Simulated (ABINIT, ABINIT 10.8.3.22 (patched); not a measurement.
**Completion of the band sum in GW: NaMgF3 (Pm-3m)**

Can a closure trick stand in for empty bands in GW on NaMgF3 (Pm-3m)?

Calculated with ABINIT 10.8.3.22 (patched build); LDA and many-body steps on it, plane waves.

This is a report of a sequence of runs, with most program output left out.

**1. The starting structure**

The structure is cubic, space group Pm-3m (No. 221). The conventional cell has a = 3.951 Å, b = 3.951 Å, c = 3.951 Å, α = 90.00°, β = 90.00°, γ = 90.00°. Nearest to Na lie 12 F at 2.79 Å. Nearest to Mg lie 6 F at 1.98 Å. Nearest to F lie 2 Mg at 1.98 Å and 4 Na at 2.79 Å. Farther neighbours and most contacts between anions are not listed.

The cell and positions are those that the Materials Project relaxed with its own functionals (PBE, PBE+U or r2SCAN), kept fixed.

**2. Empty states on the mesh, 2×2×2 mesh, 72 bands**

This step: ABINIT 10.8.3.22 (patched build); DFT, LDA, plane waves, norm-conserving pseudopotentials.

The sums over transitions need many empty states on a uniform mesh; this step solves for them.

Contents of run.abi:

```
acell 3*1.0 Angstrom
rprim 
  3.950839000000 0.000000000000 0.000000000000
  0.000000000000 3.950839000000 0.000000000000
  0.000000000000 0.000000000000 3.950839000000
ntypat 3
znucl 11 12 9
natom 5
typat 1 2 3 3 3
xred 
  0.000000000000 0.000000000000 0.000000000000
  0.500000000000 0.500000000000 0.500000000000
  0.500000000000 0.500000000000 0.000000000000
  0.500000000000 0.000000000000 0.500000000000
  0.000000000000 0.500000000000 0.500000000000
pp_dirpath "pseudos"
pseudos "Na.upf, Mg.upf, F.upf"
ecut 38
ngkpt 2 2 2
nshiftk 1
shiftk 0 0 0
kptopt 1
chksymbreak 0
iscf -2
irdden 1
istwfk *1
nband 72
nbdbuf 6
tolwfr 1e-09
nstep 60
prtvol 0
indata_prefix "in"
outdata_prefix "out"
tmpdata_prefix "tmp"
```

Launch:

```
abinit run.abi > log
```

Elapsed: 24 s, on 1 MPI rank of Arm Neoverse V1, shared host; peak memory 0.08 GiB.

This step gave:

```yaml
gap: 5.650 eV
k_of_the_valence_top: 0.5, 0.5, 0.5
k_of_the_conduction_bottom: 0, 0, 0
least_direct_gap: 6.107 eV
k_points_computed: 4
lowest_point_of_the_top_converged_band_above_the_valence_top: 46.61 eV
```

On this mesh the gap is 5.650 eV.

The density comes from a self-consistent run that is not shown.

**3. Screening, 2×2×2 mesh, 66 bands, screening to 122.5 eV**

The RPA dielectric matrix is built and inverted for each q.

This step: RPA screening on LDA, plane waves, norm-conserving pseudopotentials.

run.abi: that of step 2 with these lines changed.

```diff
@@ -23,10 +23,11 @@
 chksymbreak 0
-iscf -2
-irdden 1
 istwfk *1
-nband 72
-nbdbuf 6
-tolwfr 1e-09
-nstep 60
-prtvol 0
+occopt 1
+irdwfk 1
+optdriver 3
+nband 66
+ecuteps 4.5
+inclvkb 2
+awtr 1
+symchi 1
 indata_prefix "in"
```

Launch:

```
abinit run.abi > log
```

Wall time 15 s (1 MPI rank); peak memory 0.21 GiB.

This step gave:

| Item | Value |
| --- | --- |
| ε∞ with local fields, on this mesh, along the program's q direction | 1.950 |
| the same without local fields | 2.038 |
| plasma frequency | 29.91 eV |
| plane waves in the screening matrix | 179 |

Local fields lower ε∞ by 4 %. On a Γ-centred mesh this coarse the value itself is usually too large, while a short band sum pulls it down.

**4. 66 bands**

The self-energy is evaluated for the states that the input lists, and the levels follow from it, in one-shot runs by the linearised quasiparticle equation.

This step: G0W0 on LDA, plane waves, norm-conserving pseudopotentials.

run.abi: that of step 3 with these lines changed.

```diff
@@ -26,8 +26,17 @@
 irdwfk 1
-optdriver 3
+optdriver 4
 nband 66
+gwcalctyp 0
+ecutsigx 38
+symsigma 1
+nkptgw 2
+kptgw 
+  0.5000000000 0.5000000000 0.5000000000
+  0.0000000000 0.0000000000 0.0000000000
+bdgw 
+  18 24
+  18 22
 ecuteps 4.5
-inclvkb 2
-awtr 1
-symchi 1
+irdscr 1
+ppmodel 1
 indata_prefix "in"
```

Launch:

```
abinit run.abi > log
```

The job ended after 9 s (1 MPI rank; peak memory 0.25 GiB).

Numbers from this step:

```
G0W0 gap on the points computed              : 10.08 eV
starting gap on the mesh                     : 5.650 eV
k of the valence top                         : 0.5, 0.5, 0.5
k of the conduction bottom                   : 0, 0, 0
Z at the valence top                         : 0.821
Z at the conduction bottom                   : 0.901
least direct G0W0 gap on the computed points : 10.58 eV
```

The gap on the mesh goes from 5.65 eV to 10.08 eV, a correction of +4.43 eV.

**5. Screening, 2×2×2 mesh, 28 bands, screening to 122.5 eV**

This step: RPA screening on LDA, plane waves, norm-conserving pseudopotentials.

run.abi: that of step 4 with these lines changed.

```diff
@@ -26,17 +26,8 @@
 irdwfk 1
-optdriver 4
-nband 66
-gwcalctyp 0
-ecutsigx 38
-symsigma 1
-nkptgw 2
-kptgw 
-  0.5000000000 0.5000000000 0.5000000000
-  0.0000000000 0.0000000000 0.0000000000
-bdgw 
-  18 24
-  18 22
+optdriver 3
+nband 28
 ecuteps 4.5
-irdscr 1
-ppmodel 1
+inclvkb 2
+awtr 1
+symchi 1
 indata_prefix "in"
```

Launch:

```
abinit run.abi > log
```

The job ended after 4.9 s (1 MPI rank; peak memory 0.2 GiB).

Numbers from this step:

- ε∞ with local fields, on this mesh, along the program's q direction: 1.680
- the same without local fields: 1.711
- plasma frequency: 29.91 eV
- plane waves in the screening matrix: 179

**6. 28 bands**

This step: G0W0 on LDA, plane waves, norm-conserving pseudopotentials.

run.abi: that of step 5 with these lines changed.

```diff
@@ -26,8 +26,17 @@
 irdwfk 1
-optdriver 3
+optdriver 4
 nband 28
+gwcalctyp 0
+ecutsigx 38
+symsigma 1
+nkptgw 2
+kptgw 
+  0.5000000000 0.5000000000 0.5000000000
+  0.0000000000 0.0000000000 0.0000000000
+bdgw 
+  18 24
+  18 22
 ecuteps 4.5
-inclvkb 2
-awtr 1
-symchi 1
+irdscr 1
+ppmodel 1
 indata_prefix "in"
```

Launch:

```
abinit run.abi > log
```

Elapsed: 6 s, on 1 MPI rank; peak memory 0.24 GiB.

Numbers from this step:

| Quantity | Value |
| --- | --- |
| G0W0 gap on the points computed | 11.23 eV |
| starting gap on the mesh | 5.650 eV |
| k of the valence top | 0.5, 0.5, 0.5 |
| k of the conduction bottom | 0, 0, 0 |
| Z at the valence top | 0.805 |
| Z at the conduction bottom | 0.905 |
| least direct G0W0 gap on the computed points | 11.71 eV |

Against G0W0 in ABINIT (2×2×2 mesh, 66 bands, screening to 122.5 eV, Godby-Needs plasmon pole), the gap moves by +1.145 eV.

**7. Screening, 2×2×2 mesh, 28 bands, screening to 122.5 eV**

This step: RPA screening on LDA, plane waves, norm-conserving pseudopotentials.

run.abi: that of step 6 with these lines changed.

```diff
@@ -26,17 +26,10 @@
 irdwfk 1
-optdriver 4
+optdriver 3
 nband 28
-gwcalctyp 0
-ecutsigx 38
-symsigma 1
-nkptgw 2
-kptgw 
-  0.5000000000 0.5000000000 0.5000000000
-  0.0000000000 0.0000000000 0.0000000000
-bdgw 
-  18 24
-  18 22
 ecuteps 4.5
-irdscr 1
-ppmodel 1
+inclvkb 2
+awtr 1
+symchi 1
+gwcomp 1
+gwencomp 1.5
 indata_prefix "in"
```

Launch:

```
abinit run.abi > log
```

It took 13 s on 1 MPI rank; peak memory 0.2 GiB.

This step gave:

- ε∞ with local fields, on this mesh, along the program's q direction: 1.683
- the same without local fields: 1.711
- plasma frequency: 29.91 eV
- plane waves in the screening matrix: 179

**8. 28 bands, completed**

This step: G0W0 on LDA, plane waves, norm-conserving pseudopotentials.

run.abi: that of step 7 with these lines changed.

```diff
@@ -26,8 +26,17 @@
 irdwfk 1
-optdriver 3
+optdriver 4
 nband 28
+gwcalctyp 0
+ecutsigx 38
+symsigma 1
+nkptgw 2
+kptgw 
+  0.5000000000 0.5000000000 0.5000000000
+  0.0000000000 0.0000000000 0.0000000000
+bdgw 
+  18 24
+  18 22
 ecuteps 4.5
-inclvkb 2
-awtr 1
-symchi 1
+irdscr 1
+ppmodel 1
 gwcomp 1
```

Launch:

```
abinit run.abi > log
```

Elapsed: 6.2 s, on 1 MPI rank; peak memory 0.24 GiB.

This step gave:

```yaml
g0w0_gap_on_the_points_computed: 10.97 eV
starting_gap_on_the_mesh: 5.650 eV
k_of_the_valence_top: 0.5, 0.5, 0.5
k_of_the_conduction_bottom: 0, 0, 0
least_direct_g0w0_gap_on_the_computed_points: 11.44 eV
```

Against G0W0 in ABINIT (2×2×2 mesh, 66 bands, screening to 122.5 eV, Godby-Needs plasmon pole), the gap moves by +0.891 eV.

**9. Screening, 2×2×2 mesh, 36 bands, screening to 122.5 eV**

This step: RPA screening on LDA, plane waves, norm-conserving pseudopotentials.

run.abi: that of step 8 with these lines changed.

```diff
@@ -26,19 +26,8 @@
 irdwfk 1
-optdriver 4
-nband 28
-gwcalctyp 0
-ecutsigx 38
-symsigma 1
-nkptgw 2
-kptgw 
-  0.5000000000 0.5000000000 0.5000000000
-  0.0000000000 0.0000000000 0.0000000000
-bdgw 
-  18 24
-  18 22
+optdriver 3
+nband 36
 ecuteps 4.5
-irdscr 1
-ppmodel 1
-gwcomp 1
-gwencomp 1.5
+inclvkb 2
+awtr 1
+symchi 1
 indata_prefix "in"
```

Launch:

```
abinit run.abi > log
```

Elapsed: 7 s, on 1 MPI rank; peak memory 0.2 GiB.

This step gave:

```
ε∞ with local fields, on this mesh, along the program's q direction : 1.871
the same without local fields                                       : 1.927
plasma frequency                                                    : 29.91 eV
plane waves in the screening matrix                                 : 179
```

**10. 36 bands**

This step: G0W0 on LDA, plane waves, norm-conserving pseudopotentials.

run.abi: that of step 9 with these lines changed.

```diff
@@ -26,8 +26,17 @@
 irdwfk 1
-optdriver 3
+optdriver 4
 nband 36
+gwcalctyp 0
+ecutsigx 38
+symsigma 1
+nkptgw 2
+kptgw 
+  0.5000000000 0.5000000000 0.5000000000
+  0.0000000000 0.0000000000 0.0000000000
+bdgw 
+  18 24
+  18 22
 ecuteps 4.5
-inclvkb 2
-awtr 1
-symchi 1
+irdscr 1
+ppmodel 1
 indata_prefix "in"
```

Launch:

```
abinit run.abi > log
```

Elapsed: 6.7 s, on 1 MPI rank; peak memory 0.24 GiB.

This step gave:

* G0W0 gap on the points computed: 10.51 eV
* starting gap on the mesh: 5.650 eV
* k of the valence top: 0.5, 0.5, 0.5
* k of the conduction bottom: 0, 0, 0
* least direct G0W0 gap on the computed points: 11.01 eV

Against G0W0 in ABINIT (2×2×2 mesh, 66 bands, screening to 122.5 eV, Godby-Needs plasmon pole), the gap moves by +0.430 eV.

**11. Screening, 2×2×2 mesh, 36 bands, screening to 122.5 eV**

This step: RPA screening on LDA, plane waves, norm-conserving pseudopotentials.

run.abi: that of step 10 with these lines changed.

```diff
@@ -26,17 +26,10 @@
 irdwfk 1
-optdriver 4
+optdriver 3
 nband 36
-gwcalctyp 0
-ecutsigx 38
-symsigma 1
-nkptgw 2
-kptgw 
-  0.5000000000 0.5000000000 0.5000000000
-  0.0000000000 0.0000000000 0.0000000000
-bdgw 
-  18 24
-  18 22
 ecuteps 4.5
-irdscr 1
-ppmodel 1
+inclvkb 2
+awtr 1
+symchi 1
+gwcomp 1
+gwencomp 3
 indata_prefix "in"
```

Launch:

```
abinit run.abi > log
```

Run time: 16 s. Hardware: 1 MPI rank; peak memory 0.2 GiB.

This step gave:

```
ε∞ with local fields, on this mesh, along the program's q direction : 1.874
the same without local fields                                       : 1.927
plasma frequency                                                    : 29.91 eV
plane waves in the screening matrix                                 : 179
```

**12. 36 bands, completed**

This step: G0W0 on LDA, plane waves, norm-conserving pseudopotentials.

run.abi: that of step 11 with these lines changed.

```diff
@@ -26,8 +26,17 @@
 irdwfk 1
-optdriver 3
+optdriver 4
 nband 36
+gwcalctyp 0
+ecutsigx 38
+symsigma 1
+nkptgw 2
+kptgw 
+  0.5000000000 0.5000000000 0.5000000000
+  0.0000000000 0.0000000000 0.0000000000
+bdgw 
+  18 24
+  18 22
 ecuteps 4.5
-inclvkb 2
-awtr 1
-symchi 1
+irdscr 1
+ppmodel 1
 gwcomp 1
```

Launch:

```
abinit run.abi > log
```

The job ended after 7 s (1 MPI rank; peak memory 0.24 GiB).

Numbers from this step:

| Item | Value |
| --- | --- |
| G0W0 gap on the points computed | 10.43 eV |
| starting gap on the mesh | 5.650 eV |
| k of the valence top | 0.5, 0.5, 0.5 |
| k of the conduction bottom | 0, 0, 0 |
| least direct G0W0 gap on the computed points | 10.93 eV |

Against G0W0 in ABINIT (2×2×2 mesh, 66 bands, screening to 122.5 eV, Godby-Needs plasmon pole), the gap moves by +0.347 eV.

**13. Side by side**

Times are wall times on 1 MPI rank of Arm Neoverse V1, shared host, good to a factor of about two. A run's time includes the screening step that it read.

| run | mesh | bands | screening cutoff (eV) | DFT gap (eV) | gap on the mesh (eV) | direct (eV) | ε∞ used | time |
| --- | --- | --- | --- | --- | --- | --- | --- | --- |
| 66 bands | 2×2×2 | 66 | 122.5 | 5.650 | 10.084 | 10.581 | 1.95 | 24 s |
| 28 bands | 2×2×2 | 28 | 122.5 | 5.650 | 11.229 | 11.713 | 1.68 | 11 s |
| 28 bands, completed | 2×2×2 | 28 | 122.5 | 5.650 | 10.975 | 11.439 | 1.68 | 20 s |
| 36 bands | 2×2×2 | 36 | 122.5 | 5.650 | 10.514 | 11.009 | 1.87 | 14 s |
| 36 bands, completed | 2×2×2 | 36 | 122.5 | 5.650 | 10.431 | 10.929 | 1.87 | 23 s |

**14. Results**

| Property | Result |
| --- | --- |
| 66 bands | 10.084 eV |
| 28 bands | 11.229 eV |
| 28 bands, completed | 10.975 eV |
| 36 bands | 10.514 eV |
| 36 bands, completed | 10.431 eV |

28 bands: +1.145 eV against 66 bands. 28 bands, completed: +0.891 eV against 66 bands. 36 bands: +0.430 eV against 66 bands. 36 bands, completed: +0.347 eV against 66 bands. The row with most bands is itself short of the limit, so it is no exact reference, and agreement of a truncated run with it can be a cancellation between the edges. In the G0W0 runs levels were corrected at 2 k points alone, so a gap called «on the mesh» is the least over those, and an edge elsewhere would be missed. The 2×2×2 mesh is coarse for this cell, which bears on the long-range parts of exchange and screening. This is the ideal cubic cell; many perovskites, halides above all, are cubic only on average, and local tilts or off-centring can widen the gap.

[Paths, hosts, dates, memory and timing lines, banners, echoed tables and standing remarks are left out of the program output.]

[Logs are printed without paths, hosts, clocks, repeated set-up lines and the standing remarks that a program may print on its own settings, such as how far it seeks lower states.]

[Runs of the session that timed out or met a known fault of the program may be left out.]

[Hosts, paths, dates, database ids (printed as entryN), source tags and the programs' standing remarks are cut or masked in the printed files.]

[G0W0 gaps are taken among the corrected bands and points alone; a level outside them can change the order at an edge.]

[Where the unnamed code stands beside ABINIT at settings called matched, ABINIT's density can come from a denser mesh and the files from another edition; pairs whose starting gaps differed by over 0.03 eV were left out, so agreement reads better than it is.]
